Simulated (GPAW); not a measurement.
# Ti: plasmons and their dispersion

Wanted: the plasmon energy of Ti and how it moves with q.

Program: GPAW 26.7.0. Level of theory: DFT, PBE, plane-wave PAW (GPAW data sets), scalar-relativistic, RPA, finite momentum transfer. Results are calculated unless marked as measured.

## 1. The starting structure

Symmetry: P6_3/mmc, No. 194, hexagonal system. Conventional cell: a = 2.950 Å, b = 2.950 Å, c = 4.680 Å, α = 90.00°, β = 90.00°, γ = 120.00°. Ti has 12 Ti at 2.89 to 2.95 Å nearest.

As a file:

```
Ti
1.0
     2.95000    0.00000    0.00000
    -1.47500    2.55477    0.00000
     0.00000    0.00000    4.68000
Ti
2
Cartesian
  1.4750 0.8516 3.5100
  0.0000 1.7032 1.1700
```

## 2. Loss at finite momentum

At finite momentum transfer the loss function −Im 1/ε shows plasmons and single-particle transitions.

Contents of eels.py:

```python
import numpy as np
from gpaw.response.df import DielectricFunction

df = DielectricFunction('full.gpw', frequencies={'type': 'nonlinear', 'domega0': 0.03, 'omega2': 8},
                        ecut=50,
                        eta=0.15,
                        nbands=31,
                        txt='df.txt')
for i, q_c in enumerate([[0.0476190476, 0.0000000000, 0.0000000000], [0.0952380952, 0.0000000000, 0.0000000000], [0.1428571429, 0.0000000000, 0.0000000000], [0.1904761905, 0.0000000000, 0.0000000000], [0.2857142857, 0.0000000000, 0.0000000000], [0.3333333333, 0.0000000000, 0.0000000000]]):
    df.get_eels_spectrum(xc='RPA', q_c=np.array(q_c), filename=f'eels_{i}.csv')
```

Command:

```console
> OMP_NUM_THREADS=1 python eels.py
```

Numbers of over 12 decimals in the logs are rounded to 6 here.

What it wrote:

```text
Using integrator: PointIntegrator
NonLinearFrequencyDescriptor(from 0.000 to 84.484 eV, 525 points)
Nonperiodic BCs:  [False False False]
Using integrator: PointIntegrator
NonLinearFrequencyDescriptor(from 0.000 to 84.484 eV, 525 points)
Nonperiodic BCs:  [False False False]
Using integrator: PointIntegrator

Calculating chi0 body with:
    Ground state adapter containing:
    Number of spins: 1
    Number of kpoints: 4851
    Number of irreducible kpoints: 473
    Number of completely occupied states: 10
    Number of partially occupied states: 14

    Linear response parametrization:
    q_c: [0.0476190476, 0.0, 0.0]
    Number of frequency points: 525
    Planewave cutoff: 50.0
    Number of bands: 31
    Number of planewaves: 29
    Broadening (eta): 0.15

Integrating chi0 body.

Symmetries of q_c:
    Direct symmetries (Uq -> q): 2
    Indirect symmetries (TUq -> q): 0
In total 2 allowed symmetries.

2541 groups of equivalent kpoints. 47.619048% reduction.

Integral kind: spectral function
```

Run time: 4.1 min. Hardware: 1 thread of AMD EPYC 9R14 (Zen 4), shared host; peak memory 0.25 GiB.

This step gave:

```
centre of weight of the strongest loss peak in the window : 17.98 eV
```

The loss function −Im 1/ε(q,E) has structure finer than the step of the table below, so its rows give means over 1 eV, whole bins alone (the curve runs from 0 to 22.0 eV). Peaks (eV: height): q = 0.12 Å⁻¹ 8.8: 0.798, 18.0: 2.64; q = 0.23 Å⁻¹ 8.8: 0.695, 17.9: 2.64; q = 0.35 Å⁻¹ 17.8: 2.36; q = 0.47 Å⁻¹ 17.9: 2.17; q = 0.70 Å⁻¹ 8.2: 0.616, 20.3: 1.88.

The momentum lies along (0.87, 0.50, 0.00); shown as far as the bands summed reach, 22 eV. The loss function −Im 1/ε(q,E) by energy loss; means over each step:

| energy loss (eV) | q = 0.12 Å⁻¹ | q = 0.23 Å⁻¹ | q = 0.35 Å⁻¹ | q = 0.47 Å⁻¹ | q = 0.70 Å⁻¹ | q = 0.82 Å⁻¹ |
| --- | --- | --- | --- | --- | --- | --- |
| 1 | 0.0236 | 0.0225 | 0.0211 | 0.0203 | 0.0207 | 0.0214 |
| 2 | 0.0346 | 0.0352 | 0.0361 | 0.0373 | 0.0410 | 0.0441 |
| 3 | 0.0575 | 0.0583 | 0.0605 | 0.0643 | 0.0757 | 0.0834 |
| 4 | 0.0589 | 0.0618 | 0.0661 | 0.0723 | 0.0933 | 0.107 |
| 5 | 0.0976 | 0.104 | 0.107 | 0.107 | 0.112 | 0.118 |
| 6 | 0.215 | 0.190 | 0.172 | 0.164 | 0.156 | 0.154 |
| 7 | 0.188 | 0.232 | 0.262 | 0.270 | 0.261 | 0.247 |
| 8 | 0.307 | 0.324 | 0.378 | 0.445 | 0.522 | 0.527 |
| 9 | 0.548 | 0.518 | 0.464 | 0.418 | 0.415 | 0.438 |
| 10 | 0.356 | 0.353 | 0.360 | 0.374 | 0.370 | 0.378 |
| 11 | 0.363 | 0.363 | 0.365 | 0.363 | 0.372 | 0.369 |
| 12 | 0.478 | 0.488 | 0.494 | 0.482 | 0.413 | 0.410 |
| 13 | 0.690 | 0.703 | 0.686 | 0.649 | 0.546 | 0.489 |
| 14 | 0.806 | 0.774 | 0.763 | 0.747 | 0.672 | 0.611 |
| 15 | 1.13 | 1.08 | 0.996 | 0.932 | 0.840 | 0.783 |
| 16 | 1.58 | 1.54 | 1.45 | 1.34 | 1.11 | 1.01 |
| 17 | 2.30 | 2.21 | 2.07 | 1.91 | 1.56 | 1.40 |
| 18 | 2.57 | 2.48 | 2.32 | 2.12 | 1.73 | 1.58 |
| 19 | 2.17 | 2.14 | 2.07 | 1.96 | 1.59 | 1.43 |
| 20 | 1.62 | 1.69 | 1.79 | 1.86 | 1.76 | 1.58 |
| 21 | 1.22 | 1.26 | 1.32 | 1.43 | 1.64 | 1.66 |

## 3. Results

- centre of weight of the strongest loss peak in the window (loss at finite momentum, q = 0.12 per Å): 18.0 eV

In words: At q = 0.12 Å⁻¹ the loss function has distinct maxima near 8.7 eV and 18.0 eV. Loss at finite momentum: the centre of weight of the main loss peak, taken over the points above half height, moves from 18.0 eV at q = 0.12 Å⁻¹ to 18.5 eV at 0.47 Å⁻¹. Heights and fine structure depend on the k-mesh and the broadening typed. The window ends at 22 eV, and stronger loss can lie above it. 

[Machine, clock and banner lines and Python warnings are left out of the logs.]

[Logs are printed without paths, hosts, clocks, repeated set-up lines and the standing remarks that a program may print on its own settings, such as how far it seeks lower states.]

[Hosts, paths, dates, database ids (printed as entryN), source tags and the programs' standing remarks are cut or masked in the printed files.]
